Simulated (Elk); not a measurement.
# BaFeO3: moments or none, part 2 of 3

Aim: find out whether BaFeO3 carries moments when they start parallel, and what they gain.

Elk 11.2.3 (patched build); PBE with U = 5.40 eV, J = 0.90 eV on Fe d; all-electron APW+lo, Dirac cores, scalar-relativistic bands.

So far. Step 2 (Order 1, typed as ferro +): After 26 cycles the largest moment stands at 3.90 μB.

The database entry behind the starting cell differs from later determinations by our own check (an axis about 1.3 % long against later determinations), so it need not match the best structure at ambient conditions.

## 3. Start 2: no spin polarisation

This run holds no moments, which gives a state to set the others against.

File elk.in:

```
tasks
  0

xctype
  20

epsengy
  1e-05

maxscl
  100

rgkmax
  7.0

nempty
  12

swidth
  0.003

lmaxi
  3

sppath
  './'

avec
  7.59669902100 0.00000000000 0.00000000000
  0.00000000000 7.59669902100 0.00000000000
  0.00000000000 0.00000000000 7.59669902100

atoms
  3
  'Ba.in'
  1
  0.0000000000 0.0000000000 0.0000000000   0.000000 0.000000 0.000000
  'Fe.in'
  1
  0.5000000000 0.5000000000 0.5000000000   0.000000 0.000000 0.000000
  'O.in'
  3
  0.5000000000 0.5000000000 0.0000000000   0.000000 0.000000 0.000000
  0.0000000000 0.5000000000 0.5000000000   0.000000 0.000000 0.000000
  0.5000000000 0.0000000000 0.5000000000   0.000000 0.000000 0.000000

ngridk
  6 6 6

dft+u
  1 1
  2 2 0.198446 0.033074
```

Run with:

```sh
OMP_NUM_THREADS=4 elk
```

Numbers of over 12 decimals in the logs are rounded to 6 here.

What it wrote:

```text
Warning(gndstate): forces or DFT+U at lmaxo under 8 : 6
  [figures from our tests cut]: type lmaxo 8 and lmaxapw 10

--- INFO.OUT ---
┌─────────────────────────┐
│ Elk code version 11.2.3 │
└─────────────────────────┘

All units are atomic (Hartree, Bohr, etc.)

┌─────────────────────────────────────────────────┐
│ Ground-state run starting from atomic densities │
└─────────────────────────────────────────────────┘

Lattice vectors :
   7.596699021       0.000000000       0.000000000
   0.000000000       7.596699021       0.000000000
   0.000000000       0.000000000       7.596699021

Species : 1 (Ba)
 parameters loaded from : Ba.in
 name : barium
 nuclear charge    :   -56.00000000
 electronic charge :    56.00000000
 atomic mass :    250331.8071
 muffin-tin radius :    2.800000000
 number of radial points in muffin-tin :   1393
 inner part over the whole radius :   0.9950032293E-02
 number on inner part of muffin-tin    :    996
 approximate nuclear radius :   0.9171481901E-04
 number of mesh points to nuclear radius :    504
 atomic positions (lattice), magnetic fields (Cartesian) :
  1 :   0.00000000  0.00000000  0.00000000    0.00000000  0.00000000  0.00000000

Species : 2 (Fe)
 parameters loaded from : Fe.in
 name : iron
 nuclear charge    :   -26.00000000
 electronic charge :    26.00000000
 atomic mass :    101799.2075
 muffin-tin radius :    2.141914006
 number of radial points in muffin-tin :    993
 inner part over the whole radius :   0.9919286542E-02
 number on inner part of muffin-tin    :    698
 approximate nuclear radius :   0.7160107270E-04
 number of mesh points to nuclear radius :    334
 atomic positions (lattice), magnetic fields (Cartesian) :
  1 :   0.50000000  0.50000000  0.50000000    0.00000000  0.00000000  0.00000000

Species : 3 (O)
 parameters loaded from : O.in
 name : oxygen
 nuclear charge    :   -8.000000000
 electronic charge :    8.000000000
 atomic mass :    29165.12205
 muffin-tin radius :    1.606435505
 number of radial points in muffin-tin :    593
 inner part over the whole radius :   0.9821042156E-02
 number on inner part of muffin-tin    :    406
 approximate nuclear radius :   0.5115538663E-04
 number of mesh points to nuclear radius :    174
 atomic positions (lattice), magnetic fields (Cartesian) :
  1 :   0.50000000  0.50000000  0.00000000    0.00000000  0.00000000  0.00000000
  2 :   0.00000000  0.50000000  0.50000000    0.00000000  0.00000000  0.00000000
  3 :   0.50000000  0.00000000  0.50000000    0.00000000  0.00000000  0.00000000

Total number of atoms per unit cell :    5
Total muffin-tin volume :    185.2095994
 ratio of muffin-tin to unit cell volume :   0.4224630518

Spin treatment :
 spin-unpolarised

Number of Bravais lattice symmetries :   48
Number of crystal symmetries         :   48
Crystal has inversion symmetry
Real symmetric eigensolver will be used

k-point grid :      6     6     6
k-point offset :    0.000000000       0.000000000       0.000000000
k-point set is reduced with full crystal symmetry group
Total number of k-points :       20

Muffin-tin radius times maximum |G+k| :    7.000000000
 using average radius
Maximum |G+k| for APW functions       :    3.585617181
Maximum (1/2)|G+k|²                   :    6.428325284
Maximum |G| for potential and density :    12.00000000
Constant for pseudocharge density :    8
 order of it for each species :   15  15  15
 order of it for pair densities of each species (exact exchange by exxq0 0: 15) :   15  12   5
Radial integration step length :    1

G-vector grid sizes :     30    30    30
Number of G-vectors :    12893

Maximum angular momentum used for
 APW functions            :    8
 outer part of muffin-tin :    6
 inner part of muffin-tin :    3

Number of empty states         :     60
Total number of valence states :     88
Total number of core states    :     52

Third-order local-orbitals added for an l without core states : T
Total number of local-orbitals :     65

Exchange-correlation functional :     20     0     0
 Perdew-Burke-Ernzerhof, Phys. Rev. Lett. 77, 3865 (1996)
 gradient requirement :    1
 generalised gradient approximation (GGA)

DFT+U calculation
 fully localised limit (FLL)
 see Phys. Rev. B 52, R5467 (1995)
 species : 2 (Fe), l = 2, U =   0.19844600, J =   0.03307400

Smearing type :    3
 Fermi-Dirac
Smearing width :   0.3000000000E-02
Effective electronic temperature (K) :    947.3250744

Mixing type :    3
 Broyden mixing, J. Phys. A: Math. Gen. 17, L317 (1984)

Kohn-Sham potential initialised from atomic data

┌──────────────────────────────┐
│ Self-consistent loop started │
└──────────────────────────────┘

┌─────────────────┐
│ Loop number : 1 │
└─────────────────┘

Energies :
 Fermi                       :     0.139647
 sum of occupied eigenvalues :     -5867.6047847837
 electron kinetic            :      10195.983042486
 core electron kinetic       :      9748.6376311516
 Coulomb                     :     -19554.941976467
 Coulomb potential           :     -15703.708232526
 nuclear-nuclear             :     -1027.0915150280
 electron-nuclear            :     -21372.849178832
 Hartree                     :      2844.9987173934
 Madelung                    :     -11703.087860204
 xc potential                :     -359.87959474414
 exchange                    :     -274.43782530191
 correlation                 :     -5.062930
 DFT+U                       :     0.199259
 electron entropic           :    -0.60482965714383E-02
 total energy                :     -9638.2664783610

Density of states at Fermi energy :    210.9032161
 (states/Hartree/unit cell)

Estimated indirect band gap :   0.1979838037E-02
 from k-point 10 to k-point 7
Estimated direct band gap   :   0.2168200465E-02
 at k-point 7

Charges :
 core                        :    52.00000000
 valence                     :    54.00000000
 interstitial                :    6.708371360
 muffin-tins (core leakage)
  species : 1 (Ba)
   atom 1                    :    53.61799579     (  0.5191472709E-05)
  species : 2 (Fe)
   atom 1                    :    22.85978453     ( -0.2192823700E-06)
  species : 3 (O)
   atom 1                    :    7.604616107     ( -0.1720431864E-06)
   atom 2                    :    7.604616107     ( -0.1720431864E-06)
   atom 3                    :    7.604616107     ( -0.1720431864E-06)
 total in muffin-tins        :    99.29162864
 total calculated charge     :    105.9995136
 total charge                :    106.0000000
 error                       :   0.4864212189E-03

[... earlier loops left out ...]

┌──────────────────┐
│ Loop number : 33 │
└──────────────────┘

Energies :
 Fermi                       :     0.227584
 sum of occupied eigenvalues :     -5853.4040508396
 electron kinetic            :      10203.031123019
 core electron kinetic       :      9748.0853646830
 Coulomb                     :     -19561.386245930
 Coulomb potential           :     -15691.947391721
 nuclear-nuclear             :     -1027.0915150280
 electron-nuclear            :     -21397.170746762
 Hartree                     :      2862.8760158591
 Madelung                    :     -11715.412550070
 xc potential                :     -364.48778213754
 exchange                    :     -274.72994816121
 correlation                 :     -5.084126
 DFT+U                       :     0.327314
 electron entropic           :    -0.69637526449911E-02
 total energy                :     -9637.8488470888

Density of states at Fermi energy :    247.8290856
 (states/Hartree/unit cell)

Estimated indirect band gap :   0.1749571226E-02
 from k-point 12 to k-point 3
Estimated direct band gap   :   0.3052249467E-02
 at k-point 16

Charges :
 core                        :    52.00000000
 valence                     :    54.00000000
 interstitial                :    6.758214248
 muffin-tins (core leakage)
  species : 1 (Ba)
   atom 1                    :    53.74445109     (  0.5060322053E-05)
  species : 2 (Fe)
   atom 1                    :    24.24868393     ( -0.2192828816E-06)
  species : 3 (O)
   atom 1                    :    7.082883577     ( -0.1696559724E-06)
   atom 2                    :    7.082883577     ( -0.1696559724E-06)
   atom 3                    :    7.082883577     ( -0.1696559724E-06)
 total in muffin-tins        :    99.24178575
 total calculated charge     :    105.9996957
 total charge                :    106.0000000
 error                       :   0.3042846457E-03

┌──────────────────────────────┐
│ Self-consistent loop stopped │
└──────────────────────────────┘

Warning : forces or DFT+U at lmaxo under 8 : 6

Wrote STATE.OUT
```

It took 78 s on 4 threads of Arm Neoverse V1, shared host; peak memory 0.4 GiB.

This step gave:

- density of states at the Fermi level: 9.108 states/eV/cell
- final state: non-magnetic (no spin polarisation)

It lies 2925 meV a seeded atom over the first start.

## 4. A faulty input

A slip in the input shows what the program catches and what it lets pass.

File elk.in:

```
tasks
  0

xctype
  20

reducebf
  0.6

epsengy
  1e-05

maxscl
  100

rgkmax
  7.0

nempty
  12

swidth
  0.003

lmaxi
  3

spinpol
  .true.

mixtype
  0

beta0
  0.8

sppath
  './'

avec
  7.59669902100 0.00000000000 0.00000000000
  0.00000000000 7.59669902100 0.00000000000
  0.00000000000 0.00000000000 7.59669902100

atoms
  3
  'Ba.in'
  1
  0.0000000000 0.0000000000 0.0000000000   0.000000 0.000000 0.000000
  'Fe.in'
  1
  0.5000000000 0.5000000000 0.5000000000   0.000000 0.000000 -0.300000
  'O.in'
  3
  0.5000000000 0.5000000000 0.0000000000   0.000000 0.000000 0.000000
  0.0000000000 0.5000000000 0.5000000000   0.000000 0.000000 0.000000
  0.5000000000 0.0000000000 0.5000000000   0.000000 0.000000 0.000000

ngridk
  6 6 6

dft+u
  1 1
  2 2 0.198446 0.033074
```

Run with:

```sh
OMP_NUM_THREADS=4 elk
```

What it wrote:

```text
┌─────────────────────────┐
│ Elk code version 11.2.3 │
└─────────────────────────┘

All units are atomic (Hartree, Bohr, etc.)

┌─────────────────────────────────────────────────┐
│ Ground-state run starting from atomic densities │
└─────────────────────────────────────────────────┘

Lattice vectors :
   7.596699021       0.000000000       0.000000000
   0.000000000       7.596699021       0.000000000
   0.000000000       0.000000000       7.596699021

Species : 1 (Ba)
 muffin-tin radius :    2.800000000
 atomic positions (lattice), magnetic fields (Cartesian) :
  1 :   0.00000000  0.00000000  0.00000000    0.00000000  0.00000000  0.00000000

Species : 2 (Fe)
 muffin-tin radius :    2.141914006
 atomic positions (lattice), magnetic fields (Cartesian) :
  1 :   0.50000000  0.50000000  0.50000000    0.00000000  0.00000000 -0.30000000

Species : 3 (O)
 muffin-tin radius :    1.606435505
 atomic positions (lattice), magnetic fields (Cartesian) :
  1 :   0.50000000  0.50000000  0.00000000    0.00000000  0.00000000  0.00000000
  2 :   0.00000000  0.50000000  0.50000000    0.00000000  0.00000000  0.00000000
  3 :   0.50000000  0.00000000  0.50000000    0.00000000  0.00000000  0.00000000

Total number of atoms per unit cell :    5
Total muffin-tin volume :    185.2095994
 ratio of muffin-tin to unit cell volume :   0.4224630518

Spin treatment :
 spin-polarised
 global magnetic field (Cartesian) :    0.000000000       0.000000000       0.000000000
 collinear magnetisation in z-direction

Number of Bravais lattice symmetries :   48
Number of crystal symmetries         :   48
Crystal has inversion symmetry
Real symmetric eigensolver will be used

k-point grid :      6     6     6
k-point offset :    0.000000000       0.000000000       0.000000000
k-point set is reduced with full crystal symmetry group
Total number of k-points :       20

Muffin-tin radius times maximum |G+k| :    7.000000000
 using average radius
Maximum |G+k| for APW functions       :    3.585617181
Maximum (1/2)|G+k|²                   :    6.428325284
Maximum |G| for potential and density :    12.00000000
Constant for pseudocharge density :    8
 order of it for each species :   15  15  15
 order of it for pair densities of each species (exact exchange by exxq0 0: 15) :   15  12   5
Radial integration step length :    1

G-vector grid sizes :     30    30    30
Number of G-vectors :    12893

Maximum angular momentum used for
 APW functions            :    8
 outer part of muffin-tin :    6

Number of empty states         :     60
Total number of valence states :    176
Total number of core states    :     52

Third-order local-orbitals added for an l without core states : T
Total number of local-orbitals :     65

Exchange-correlation functional :     20     0     0
 Perdew-Burke-Ernzerhof, Phys. Rev. Lett. 77, 3865 (1996)
 gradient requirement :    1
 generalised gradient approximation (GGA)

DFT+U calculation
 fully localised limit (FLL)
 see Phys. Rev. B 52, R5467 (1995)
 species : 2 (Fe), l = 2, U =   0.19844600, J =   0.03307400

Smearing type :    3
 Fermi-Dirac
Smearing width :   0.3000000000E-02
Effective electronic temperature (K) :    947.3250744

Mixing type :    0
 Linear mixing

Kohn-Sham potential initialised from atomic data

┌──────────────────────────────┐
│ Self-consistent loop started │
└──────────────────────────────┘

[... earlier loops left out ...]

┌──────────────────┐
│ Loop number : 39 │
└──────────────────┘

[key lines of the parts left out:]
total energy                :     -9377.3712758216
```

Wall time 5 min (4 threads); peak memory 0.49 GiB.

The run was cut off at its time limit.

The fault put into the input: linear mixing far too strong.

After 38 loops the RMS change of the potential stands at 5e+00 Ha, and it does not fall steadily.

Taking so much of each cycle's output makes the cycles overshoot; a small step or a mixer with history is the cure.

## 5. Ranking

These are free energies at a smearing of 0.0816 eV, so its entropy term is in the differences. They are divided by the number of seeded atoms, so that cells of unlike size compare.

Orders:

| start | final state | typed order kept | energy over the lowest (meV a seeded atom) | largest sphere moment (μB) | net moment (μB a primitive cell) | DOS at the Fermi level (states/eV a primitive cell) | mesh matched | CPU time (s) |
| --- | --- | --- | --- | --- | --- | --- | --- | --- |
| ferro + | ferromagnetic | yes | 0 | 3.904 | 4.226 | 2.102 | yes | 743.5 |
| no spin polarisation | non-magnetic | - | 2925 | 0 | 0 | 9.108 | yes | 295.4 |

(Continued in part 3 of 3.)

[Logs and program files are shortened in this print: banners, set-up blocks, solver, clock and traceback lines can be left out without a mark of their own.]

[Logs are printed without paths, hosts, clocks, repeated set-up lines and the standing remarks that a program may print on its own settings, such as how far it seeks lower states.]

[Hosts, paths, dates, database ids (printed as entryN), source tags and the programs' standing remarks are cut or masked in the printed files.]

[Where a cell is said to come from a database of computed structures, the database is the Materials Project.]
